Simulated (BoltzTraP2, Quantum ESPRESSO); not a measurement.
# Band extrema and thermoelectric coefficients of AgBr, part 2 of 4

Aim: where do the bands of AgBr have their extrema, how heavy are electrons and holes, and what Seebeck coefficient follows?

Quantum ESPRESSO 7.5; DFT LDA, scalar-relativistic, plane waves, PseudoDojo norm-conserving pseudopotentials.

So far, gap on the ground-state mesh (eV): step 2 (a first look on a coarse mesh) 0.375.

The database entry behind the starting cell differs from later determinations by our own check (about 0.6 % short of the room-temperature cell), so it need not match the best structure at ambient conditions.

### Step 3. Ground state

The self-consistent density of the unstrained cell, on which its band runs build.

scf.in reads:

```
&CONTROL
  calculation = 'scf'
  prefix      = 'x'
  outdir      = './tmp'
  pseudo_dir  = './pseudo'
  tprnfor     = .true.
  tstress     = .true.
/
&SYSTEM
  ibrav       = 0
  nat         = 2
  ntyp        = 2
  ecutwfc     = 86.0
  occupations = 'fixed'
  nbnd        = 15
/
&ELECTRONS
  conv_thr         = 1.0d-12
  mixing_beta      = 0.7
  electron_maxstep = 100
/
ATOMIC_SPECIES
 Ag    107.8682  Ag.upf
 Br     79.9040  Br.upf
CELL_PARAMETERS angstrom
     0.000000000    2.870150000    2.870150000
     2.870150000    0.000000000    2.870150000
     2.870150000    2.870150000    0.000000000
ATOMIC_POSITIONS crystal
 Ag     0.000000000   0.000000000   0.000000000
 Br     0.500000000   0.500000000   0.500000000
K_POINTS automatic
 10 10 10 0 0 0
```

Started as:

```bash
OMP_NUM_THREADS=1 mpirun -n 8 pw.x -nk 8 -in scf.in > scf.out
```

The program printed:

```text
[banner, memory and clock lines left out]
Program PWSCF v.7.5

     Message from routine setup:
     using ibrav=0 with symmetry is DISCOURAGED, use correct ibrav instead

     G-vector sticks info

     bravais-lattice index     =            0
     lattice parameter (alat)  =       7.6704  a.u.
     unit-cell volume          =     319.1100 (a.u.)^3
     number of atoms/cell      =            2
     number of atomic types    =            2
     number of electrons       =        26.00
     number of Kohn-Sham states=           15
     kinetic-energy cutoff     =      86.0000  Ry
     charge density cutoff     =     344.0000  Ry
     scf convergence threshold =      1.0E-12
     mixing beta               =       0.7000
     number of iterations used =            8  plain     mixing
     Exchange-correlation= SLA  PW   NOGX NOGC
                           (   1   4   0   0   0   0   0)

     celldm(1)=   7.670408  celldm(2)=   0.000000  celldm(3)=   0.000000
     celldm(4)=   0.000000  celldm(5)=   0.000000  celldm(6)=   0.000000

     crystal axes: (cart. coord. in units of alat)
               a(1) = (   0.000000   0.707107   0.707107 )
               a(2) = (   0.707107   0.000000   0.707107 )
               a(3) = (   0.707107   0.707107   0.000000 )

     reciprocal axes: (cart. coord. in units 2 pi/alat)
               b(1) = ( -0.707107  0.707107  0.707107 )
               b(2) = (  0.707107 -0.707107  0.707107 )
               b(3) = (  0.707107  0.707107 -0.707107 )

     PseudoPot. # 1 for Ag read from file:
     ./pseudo/Ag.upf
     Pseudo is Norm-conserving + core correction, Zval = 19.0
     Using radial grid of 1484 points,  6 beta functions with:
                l(1) =   0
                l(2) =   0
                l(3) =   1
                l(4) =   1
                l(5) =   2
                l(6) =   2

     PseudoPot. # 2 for Br read from file:
     ./pseudo/Br.upf
     Pseudo is Norm-conserving + core correction, Zval =  7.0
     Using radial grid of 1084 points,  6 beta functions with:
                l(1) =   0
                l(2) =   0
                l(3) =   1
                l(4) =   1
                l(5) =   2
                l(6) =   2

     atomic species   valence    mass     pseudopotential
     Ag               19.00   107.86820     Ag( 1.00)
     Br                7.00    79.90400     Br( 1.00)

     48 Sym. Ops., with inversion, found

   Cartesian axes

     site n.     atom                  positions (alat units)
         1        Ag     tau(   1) = (   0.0000000   0.0000000   0.0000000  )
         2        Br     tau(   2) = (   0.7071068   0.7071068   0.7071068  )

     number of k points=    47
                       cart. coord. in units 2pi/alat
        k(    1) = (   0.0000000   0.0000000   0.0000000), wk =   0.0020000
        k(    2) = (   0.0707107   0.0707107  -0.0707107), wk =   0.0160000
        k(    3) = (   0.1414214   0.1414214  -0.1414214), wk =   0.0160000
        k(    4) = (   0.2121320   0.2121320  -0.2121320), wk =   0.0160000
        k(    5) = (   0.2828427   0.2828427  -0.2828427), wk =   0.0160000
        k(    6) = (  -0.3535534  -0.3535534   0.3535534), wk =   0.0080000
        k(    7) = (   0.1414214  -0.0000000   0.0000000), wk =   0.0120000
        k(    8) = (   0.2121320   0.0707107  -0.0707107), wk =   0.0480000
        k(    9) = (   0.2828427   0.1414214  -0.1414214), wk =   0.0480000
        k(   10) = (   0.3535534   0.2121320  -0.2121320), wk =   0.0480000
        k(   11) = (  -0.2828427  -0.4242641   0.4242641), wk =   0.0480000
        k(   12) = (  -0.2121320  -0.3535534   0.3535534), wk =   0.0480000
        k(   13) = (  -0.1414214  -0.2828427   0.2828427), wk =   0.0480000
        k(   14) = (  -0.0707107  -0.2121320   0.2121320), wk =   0.0480000
        k(   15) = (   0.0000000  -0.1414214   0.1414214), wk =   0.0240000
        k(   16) = (   0.2828427  -0.0000000   0.0000000), wk =   0.0120000
[...]
k(   40) = (   0.0000000  -0.2828427   0.4242641), wk =   0.0480000
        k(   41) = (  -0.1414214  -0.5656854   0.7071068), wk =   0.0480000
        k(   42) = (  -0.0707107  -0.4949747   0.6363961), wk =   0.0960000
        k(   43) = (   0.0000000  -0.4242641   0.5656854), wk =   0.0480000
        k(   44) = (  -0.7071068   0.1414214   0.0000000), wk =   0.0240000
        k(   45) = (  -0.1414214  -0.4242641   0.7071068), wk =   0.0480000
        k(   46) = (  -0.0707107  -0.3535534   0.6363961), wk =   0.0480000
        k(   47) = (  -0.7071068   0.2828427   0.0000000), wk =   0.0240000

     Dense  grid:    34333 G-vectors     FFT dimensions: (  45,  45,  45)

     Initial potential from superposition of free atoms

     starting charge      25.9997, renormalised to      26.0000
     Starting wfcs are   14 randomized atomic wfcs +    1 random wfcs

     per-process dynamical memory:    27.9 Mb

     Self-consistent Calculation

     iteration #  1     ecut=    86.00 Ry     beta= 0.70
     Davidson diagonalization with overlap
     ethr =  1.00E-02,  avg # of iterations =  3.6

     Threshold (ethr) on eigenvalues was too large:
     Diagonalizing with lowered threshold

     Davidson diagonalization with overlap
     ethr =  9.20E-05,  avg # of iterations =  4.2

     total energy              =    -341.55858586 Ry
     estimated scf accuracy    <       0.02438539 Ry

     iteration #  2     ecut=    86.00 Ry     beta= 0.70
     Davidson diagonalization with overlap
     ethr =  9.38E-05,  avg # of iterations =  2.0

     total energy              =    -341.56538944 Ry
     estimated scf accuracy    <       0.02183968 Ry

     iteration #  3     ecut=    86.00 Ry     beta= 0.70
     Davidson diagonalization with overlap
     ethr =  8.40E-05,  avg # of iterations =  2.0

     total energy              =    -341.56989148 Ry
     estimated scf accuracy    <       0.00010503 Ry

     iteration #  4     ecut=    86.00 Ry     beta= 0.70
     Davidson diagonalization with overlap
     ethr =  4.04E-07,  avg # of iterations =  2.6

     total energy              =    -341.56992036 Ry
     estimated scf accuracy    <       0.00001611 Ry

     iteration #  5     ecut=    86.00 Ry     beta= 0.70
     Davidson diagonalization with overlap
     ethr =  6.20E-08,  avg # of iterations =  2.0

     total energy              =    -341.56992198 Ry
     estimated scf accuracy    <       0.00000092 Ry

     iteration #  6     ecut=    86.00 Ry     beta= 0.70
     Davidson diagonalization with overlap
     ethr =  3.55E-09,  avg # of iterations =  2.0

     total energy              =    -341.56992225 Ry
[...]
5.0642   5.0642   5.9860   5.9860   5.9860   8.2934  17.7742

          k = 0.0707 0.0707-0.0707 (  4312 PWs)   bands (ev):

   -82.0869 -45.6778 -45.6776 -45.6776  -7.1854   4.7835   4.7835   4.8588
     5.0928   5.0928   5.6591   6.3112   6.3112   8.9199  16.6962

          k = 0.1414 0.1414-0.1414 (  4330 PWs)   bands (ev):

   -82.0869 -45.6782 -45.6777 -45.6777  -7.0777   4.1095   4.3531   4.3531
     5.1694   5.1694   5.5268   6.8672   6.8672  10.0403  15.4052

          k = 0.2121 0.2121-0.2121 (  4284 PWs)   bands (ev):

   -82.0869 -45.6787 -45.6778 -45.6778  -6.9375   3.3087   3.9995   3.9995
     5.2670   5.2670   5.5908   7.3926   7.3926  10.9836  14.5243

          k = 0.2828 0.2828-0.2828 (  4305 PWs)   bands (ev):

   -82.0869 -45.6792 -45.6778 -45.6778  -6.8177   2.7551   3.7745   3.7745
     5.3484   5.3484   5.6810   7.7751   7.7751  11.3804  14.2626

          k =-0.3536-0.3536 0.3536 (  4314 PWs)   bands (ev):

   -82.0869 -45.6793 -45.6779 -45.6779  -6.7702   2.5587   3.6976   3.6976
     5.3801   5.3801   5.7219   7.9180   7.9180  11.4167  14.2881

          k = 0.1414-0.0000 0.0000 (  4324 PWs)   bands (ev):

   -82.0869 -45.6778 -45.6777 -45.6777  -7.1730   4.4347   4.9812   4.9812
     5.0366   5.0787   6.0459   6.0459   6.1099   9.1672  16.8938

          k = 0.2121 0.0707-0.0707 (  4306 PWs)   bands (ev):

   -82.0869 -45.6781 -45.6777 -45.6777  -7.0902   3.9574   4.6559   4.6618
     5.0826   5.1719   5.6773   6.3324   6.7080  10.1060  15.5876

          k = 0.2828 0.1414-0.1414 (  4303 PWs)   bands (ev):

   -82.0869 -45.6786 -45.6778 -45.6778  -6.9637   3.4397   4.1348   4.2531
     5.1685   5.2797   5.6134   6.8157   7.2528  11.0674  14.3228

          k = 0.3536 0.2121-0.2121 (  4291 PWs)   bands (ev):

   -82.0869 -45.6790 -45.6779 -45.6779  -6.8391   2.9515   3.8119   3.9369
     5.2696   5.3612   5.6627   7.3021   7.5718  11.6684  13.5230

          k =-0.2828-0.4243 0.4243 (  4306 PWs)   bands (ev):

   -82.0869 -45.6793 -45.6780 -45.6779  -6.7678   2.6794   3.7080   3.7558
     5.3487   5.3881   5.7049   7.5910   7.6937  11.8449  13.2549

          k =-0.2121-0.3536 0.3536 (  4305 PWs)   bands (ev):

   -82.0869 -45.6792 -45.6780 -45.6779  -6.7825   2.7277   3.7219   3.7924
     5.3520   5.3680   5.6976   7.3461   7.8813  11.8503  13.4038

          k =-0.1414-0.2828 0.2828 (  4293 PWs)   bands (ev):

   -82.0869 -45.6789 -45.6779 -45.6778  -6.8762   3.0879   3.8328   4.0543
     5.2706   5.3220   5.6523   6.9354   7.7810  11.5630  13.9185

          k =-0.0707-0.2121 0.2121 (  4310 PWs)   bands (ev):

   -82.0869 -45.6784 -45.6779 -45.6777  -7.0072   3.6633   4.0739   4.4593
     5.1783   5.2423   5.6353   6.4539   7.4086  10.7432  14.9036

          k = 0.0000-0.1414 0.1414 (  4309 PWs)   bands (ev):

   -82.0869 -45.6780 -45.6777 -45.6776  -7.1237   4.3088   4.4143   4.8135
     5.1111   5.1581   5.7361   6.0879   6.8682   9.6840  16.1539

          k = 0.2828-0.0000 0.0000 (  4292 PWs)   bands (ev):

   -82.0869 -45.6782 -45.6778 -45.6778  -7.0407   3.6392   4.8578   4.8578
     4.9647   5.1196   6.0808   6.0808   6.1896  10.6827  14.8397

          k = 0.3536 0.0707-0.0707 (  4292 PWs)   bands (ev):

[...]
k = 0.4243 0.1414-0.1414 (  4285 PWs)   bands (ev):

[...]
k =-0.2121-0.4950 0.4950 (  4310 PWs)   bands (ev):

[...]
k =-0.1414-0.4243 0.4243 (  4300 PWs)   bands (ev):

[...]
k =-0.0707-0.3536 0.3536 (  4305 PWs)   bands (ev):

[...]
k = 0.0000-0.2828 0.2828 (  4315 PWs)   bands (ev):

[...]
k = 0.4243 0.0000-0.0000 (  4292 PWs)   bands (ev):

[...]
k = 0.4950 0.0707-0.0707 (  4298 PWs)   bands (ev):

[...]
k =-0.1414-0.5657 0.5657 (  4291 PWs)   bands (ev):

[...]
k =-0.0707-0.4950 0.4950 (  4298 PWs)   bands (ev):

[...]
k =-0.0000-0.4243 0.4243 (  4285 PWs)   bands (ev):

[...]
k = 0.5657-0.0000 0.0000 (  4292 PWs)   bands (ev):

[...]
k =-0.0707-0.6364 0.6364 (  4284 PWs)   bands (ev):

[...]
k = 0.0000-0.5657 0.5657 (  4292 PWs)   bands (ev):

[...]
k =-0.7071 0.0000 0.0000 (  4264 PWs)   bands (ev):

[...]
k = 0.2828 0.1414 0.0000 (  4296 PWs)   bands (ev):

[...]
k = 0.3536 0.2121-0.0707 (  4292 PWs)   bands (ev):

[...]
k =-0.2828-0.4243 0.5657 (  4297 PWs)   bands (ev):

[...]
k =-0.2121-0.3536 0.4950 (  4304 PWs)   bands (ev):

[...]
k = 0.4243 0.1414-0.0000 (  4289 PWs)   bands (ev):

[...]
k =-0.2121-0.4950 0.6364 (  4296 PWs)   bands (ev):

[...]
k =-0.1414-0.4243 0.5657 (  4309 PWs)   bands (ev):

[...]
k =-0.0707-0.3536 0.4950 (  4301 PWs)   bands (ev):

[...]
k = 0.0000-0.2828 0.4243 (  4294 PWs)   bands (ev):

   -82.0869 -45.6789 -45.6783 -45.6779  -6.7995   3.0995   3.8189   4.1769
     5.2845   5.3700   5.8367   5.9707   7.5434  12.1815  13.2602

          k =-0.1414-0.5657 0.7071 (  4278 PWs)   bands (ev):

   -82.0869 -45.6790 -45.6783 -45.6782  -6.7640   3.3926   4.2736   4.4571
     5.2054   5.3959   5.7035   5.7045   6.3125  10.1844  14.9730

          k =-0.0707-0.4950 0.6364 (  4289 PWs)   bands (ev):

   -82.0869 -45.6790 -45.6785 -45.6782  -6.7264   3.5753   3.9075   4.1943
     5.2640   5.4513   5.5968   5.8446   6.3730  10.6180  14.8033

          k = 0.0000-0.4243 0.5657 (  4286 PWs)   bands (ev):

   -82.0869 -45.6788 -45.6787 -45.6781  -6.7175   3.4535   3.8233   3.9453
     5.3069   5.4221   5.7076   5.8247   6.7927  11.3420  14.2912

          k =-0.7071 0.1414 0.0000 (  4294 PWs)   bands (ev):

   -82.0869 -45.6791 -45.6784 -45.6783  -6.7305   3.6292   4.2824   4.4499
     5.3345   5.4742   5.4875   5.5256   5.9783   9.8435  14.8996

          k =-0.1414-0.4243 0.7071 (  4294 PWs)   bands (ev):

   -82.0869 -45.6789 -45.6785 -45.6782  -6.7331   3.3666   3.8528   4.0890
     5.3644   5.3943   5.7463   5.7781   6.7436  11.4325  14.2815

          k =-0.0707-0.3536 0.6364 (  4302 PWs)   bands (ev):

   -82.0869 -45.6788 -45.6787 -45.6782  -6.7148   3.4928   3.8818   3.9090
     5.3697   5.4293   5.6256   5.8764   6.5515  11.6205  14.2370

          k =-0.7071 0.2828 0.0000 (  4282 PWs)   bands (ev):

   -82.0869 -45.6789 -45.6786 -45.6783  -6.7121   3.7334   3.7867   4.0660
     5.4877   5.4878   5.5523   5.5874   6.2864  11.1723  15.1701

     highest occupied, lowest unoccupied level (ev):     7.9180    8.2934

!    total energy              =    -341.56992227 Ry
     estimated scf accuracy    <          5.3E-13 Ry

     The total energy is the sum of the following terms:
     one-electron contribution =    -189.22814070 Ry
     hartree contribution      =     104.06139269 Ry
     xc contribution           =     -56.38995261 Ry
     ewald contribution        =    -200.01322165 Ry

     convergence has been achieved in  10 iterations

     Forces acting on atoms (cartesian axes, Ry/au):

     atom    1 type  1   force =     0.00000000    0.00000000   -0.00000000
     atom    2 type  2   force =    -0.00000000    0.00000000   -0.00000000

     Total force =     0.000000     Total SCF correction =     0.000000

     Computing stress (Cartesian axis) and pressure

          total   stress  (Ry/bohr**3)                   (kbar)     P=      -42.48
  -0.00028876  -0.00000000  -0.00000000          -42.48       -0.00       -0.00
  -0.00000000  -0.00028876  -0.00000000           -0.00      -42.48       -0.00
  -0.00000000  -0.00000000  -0.00028876           -0.00       -0.00      -42.48

     XML data file, charge density, pseudopotentials, collected wavefunctions
```

It took 18 s on 8 MPI ranks of Arm Neoverse N1, shared host; peak memory 0.08 GiB.

This step gave:

```yaml
free_energy: -4647.2955 eV
energy_per_atom: -2323.6478 eV
pressure: -4.248 GPa
gap_on_the_ground_state_mesh: 0.3754 eV
```

At this level the gap is 0.38 eV on the k-mesh of the self-consistent run, which can miss the band edges.

(Part 2 of 4 ends here.)

[Launcher and loader lines and one remark on files are left out of these logs.]

[Logs are printed without paths, hosts, clocks, repeated set-up lines and the standing remarks that a program may print on its own settings, such as how far it seeks lower states.]

[Hosts, paths, dates, database ids (printed as entryN), source tags and the programs' standing remarks are cut or masked in the printed files.]
